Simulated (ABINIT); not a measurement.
# Single-oscillator estimate of the refractive and group index of wurtzite MgTe for light polarised along c

Wurtzite MgTe is attacked by moist air, which makes careful optical measurements awkward. A computed spectrum is therefore a natural first source for its index, and I want a formula short enough to check that spectrum by hand. The index sets reflection and refraction; the group index sets pulse delay and the mode spacing of a cavity. I fit one oscillator to the computed index at two low photon energies, for the field along the hexagonal axis, and ask how far towards the absorption edge it can be trusted.

## From the absorption spectrum to one oscillator

I start from the Kramers–Kronig relation for the electronic response. Below the edge $\varepsilon_2=0$, so $\varepsilon_1=n^2$ and the integrand has no pole within the absorbing range:

$$n^2(E)-1=\frac{2}{\pi}\int \frac{E'\varepsilon_2(E')}{E'^2-E^2}\,dE'.$$

Far below the edge the denominator varies slowly with $E$, and the detailed shape of $\varepsilon_2$ should matter little. Here I make the one approximation of the model: all the absorption is put into a single line, $\varepsilon_2(E')=\tfrac{\pi}{2}E_d\,\delta(E'-E_0)$. The integral gives the form of Wemple and DiDomenico,

$$n^2-1=\frac{E_dE_0}{E_0^2-E^2},$$

and its reciprocal is a straight line in $E^2$:

$$y\equiv\frac{1}{n^2-1}=y_0-sE^2,\qquad y_0=\frac{E_0}{E_d},\qquad s=\frac{1}{E_0E_d}.$$

Two points fix the line. Division and multiplication of its coefficients give $E_0=\sqrt{y_0/s}$ and $E_d=1/\sqrt{y_0s}$.

To see what $E_0$ means, I expand the exact integral in $E^2$. With $M_r=\frac{2}{\pi}\int E'^r\varepsilon_2\,dE'$,

$$n^2-1=M_{-1}+M_{-3}E^2+\dots,$$

while the oscillator gives $E_d/E_0+(E_d/E_0^3)E^2+\dots$. Matching the two terms yields $E_0^2=M_{-1}/M_{-3}$, an average of $E'^2$ with weight $\varepsilon_2/E'^3$. This holds strictly for a fit at vanishing photon energy.

## Which way the line must err

Let $x=E^2$ and $F(x)=n^2-1$. Differentiating under the integral,

$$F'=\frac{2}{\pi}\int\frac{E'\varepsilon_2}{(E'^2-x)^2}\,dE',\qquad F''=\frac{4}{\pi}\int\frac{E'\varepsilon_2}{(E'^2-x)^3}\,dE'.$$

Since $\varepsilon_2\ge0$, the Cauchy–Schwarz inequality gives $F'^2\le FF''/2$, and therefore

$$y''=\frac{2F'^2-FF''}{F^3}\le0.$$

The true $y$ bends downwards. A line through two of its points lies above it outside the fitted interval, so the predicted index must be too low both towards the edge and at zero energy.

## The fit

| quantity | symbol | value | unit | origin |
| --- | --- | --- | --- | --- |
| origin of the cell | $\text{cell}$ | measured (diffraction) | – | structure |
| k-point mesh of the calculation | $\mathbf{k}$ | 8×8×5 | – | setting of the run |
| Lorentzian broadening of the spectrum | $\eta$ | 0.05 | eV | setting of the run |
| least direct gap | $E_g^{dir}$ | 2.546 | eV | computed [1] |
| first photon energy | $E_a$ | 0.66 | eV | chosen condition |
| ε₁ there | $\varepsilon_a$ | 6.1848 | – | computed [2] |
| second photon energy | $E_b$ | 1.265 | eV | chosen condition |
| ε₁ there | $\varepsilon_b$ | 6.4662 | – | computed [2] |
| photon energy of the prediction | $E_c$ | 1.925 | eV | chosen condition |

[1] Computed: ABINIT 10.8.3, DFT, PBE, plane waves with norm-conserving potentials (PseudoDojo), scalar-relativistic, ground state, bands on a dense mesh and velocity matrix elements.

[2] Computed: ABINIT 10.8.3, DFT, PBE, plane waves with norm-conserving potentials (PseudoDojo), scalar-relativistic, independent-particle linear optical response without local fields.

Constants: $hc$ = 1239.8 eV nm.

The broadening is small beside the distance of $0.621$ eV between $E_c$ and the least direct gap, so I keep $n^2=\varepsilon_1$ there. The two ordinates are

$$y_a=\frac{1}{6.1848-1}=0.19287,\qquad y_b=\frac{1}{6.4662-1}=0.18294.$$

The slope and intercept follow:

$$s=\frac{y_a-y_b}{E_b^2-E_a^2}=\frac{0.19287-0.18294}{(1.265^2-0.660^2)\ \text{eV}^2}=0.008526\ \text{eV}^{-2},$$

$$y_0=y_a+sE_a^2=0.19287+0.008526\times0.660^2=0.19658.$$

The subtraction in $s$ costs digits, so I keep three figures in the oscillator parameters:

$$E_0=\sqrt{\frac{0.19658}{0.008526\ \text{eV}^{-2}}}=4.80\ \text{eV},$$

$$E_d=\frac{1}{\sqrt{0.19658\times0.008526\ \text{eV}^{-2}}}=24.4\ \text{eV}.$$

At zero photon energy

$$n^2(0)=1+\frac{1}{0.19658}=6.087.$$

This is the electronic limit only. In the infrared the polar lattice also responds: above its resonances it lowers the index, and below them it raises it.

## Towards the edge

At $E_c$ the line gives

$$n_c=\sqrt{1+\frac{1}{0.19658-0.008526\times1.925^2}}=2.657,$$

at a wavelength in the red,

$$\lambda_c=\frac{hc}{E_c}=\frac{1239.8\ \text{eV nm}}{1.925\ \text{eV}}=644.1\ \text{nm}.$$

For the group index, $n_g=d(nE)/dE=n+E\,dn/dE$. Differentiating $n^2-1=1/(y_0-sE^2)$ gives $2n\,dn/dE=2sE(n^2-1)^2$, hence

$$n_g=n+\frac{(n^2-1)^2sE^2}{n},$$

$$n_g=2.657+\frac{(2.657^2-1)^2\times0.008526\times1.925^2}{2.657}=3.094.$$

Finally, I place the oscillator relative to the gap:

$$\frac{E_0}{E_g^{dir}}=\frac{4.80}{2.546}=1.89.$$

The single line stands for the strong interband absorption well above the edge; it has no onset at the gap itself.

| step | symbol | value | unit |
| --- | --- | --- | --- |
| 1/(n² − 1) at the first energy | $y_a$ | 0.19287 | – |
| the same at the second energy | $y_b$ | 0.18294 | – |
| minus the slope against E² | $s$ | 0.008526 | 1/eV² |
| intercept | $y_0$ | 0.19658 | – |
| oscillator energy | $E_0$ | 4.80 | eV |
| dispersion energy | $E_d$ | 24.4 | eV |
| static limit of n² | $n^2(0)$ | 6.087 | – |
| predicted index | $n_c$ | 2.657 | – |
| wavelength of the prediction | $\lambda_c$ | 644.1 | nm |
| group index | $n_g$ | 3.094 | – |
| oscillator energy over the least direct gap | $E_0/E_g^{dir}$ | 1.89 | – |

## Against the full computed curve

| quantity | estimate | reference | unit | estimate less reference |
| --- | --- | --- | --- | --- |
| index at the third energy, against the root of the computed ε₁ | 2.657 | 2.667 (a) | – | −0.010 (−0.4 %) |
| group index, against a centred difference of the computed index curve | 3.094 | 3.179 (a) | – | −0.085 (−2.7 %) |
| static limit, against the computed ε∞ (independent particles) | 6.087 | 6.090 (a) | – | −0.0030 (−0.0 %) |
| oscillator energy, beside the highest peak of the computed ε₂ (a related, not identical, quantity) | 4.80 | 4.455 (a) | eV | +0.34 (+7.7 %) |

(a) Full calculation, as in [2].

The references come from the same independent-particle PBE spectrum as the two inputs, so this tests the oscillator's shape and not the index of a real crystal. The index and the static limit are both low, as the inequality requires. Rounding of the inputs is too small to account for the index error at $E_c$. The cause is the absorption near the edge, whose weight in the integral grows as the photon energy approaches it.

The group index shows this more clearly. Its dispersive part, $n_g-n$, is $0.437$ in the estimate and about $0.51$ in the reference ($3.179$ less $2.667$), a shortfall of about 15 %. The smaller percentage error in $n_g$ itself arises because most of $n_g$ is simply $n$.

The highest peak of $\varepsilon_2$ is not a target that $E_0$ ought to hit: one is a maximum, the other an average over the whole absorption. Strength above the peak raises that average, and strength between the edge and the peak lowers it.

For this computed spectrum, then, the fit serves well for the index at $E_c$ and for the static limit. I would not use it there for a group index needed to one per cent, and closer to the edge it must get worse.

## The input that limits the accuracy

The limiting input is the pair $\varepsilon_a,\varepsilon_b$, through both its level and its small difference.

If both values of $\varepsilon-1$ are too high by the same fraction $\delta$, $E_0$ is unchanged and $E_d$ is too high by $\delta$. The index then errs by

$$\frac{\delta n}{n}=\frac{n^2-1}{2n^2}\,\delta,$$

or a little over $0.4\,\delta$ at $E_c$. At this level of theory an excess of roughly 10 % in $\varepsilon-1$ is common, which means about 4 % in $n$, far more than the error of the fit.

The difference of the inputs fixes the dispersion. At fixed intercept $s=y_0/E_0^2$, so $s$ scales as $E_0^{-2}$. Semilocal gaps are too small, typically by about 1 eV in a compound of this kind; raising $E_0$ by that amount would reduce $s$ by about 30 %. Excitons would return some strength towards the edge. For real MgTe I therefore expect weaker dispersion at this wavelength than the computed curve shows.

The starting structure for the calculations came from the Crystallography Open Database.

Wall times in the study that this comes from, which may hold more runs than are used here (ABINIT, PBE, MgTe, 4 atoms, k-mesh 8×8×5, cutoff 90 Ry), on shared hosts:

| run | hardware | wall time |
| --- | --- | --- |
| SCF | 4 MPI ranks of Intel Xeon Platinum 8559C (Emerald Rapids) | 6.2 min |
| optical spectrum | 4 threads of Intel Xeon Platinum 8559C (Emerald Rapids) | 1.2 s |

Each time is that of one step. Some steps read the files of earlier runs, which need not all be listed here.
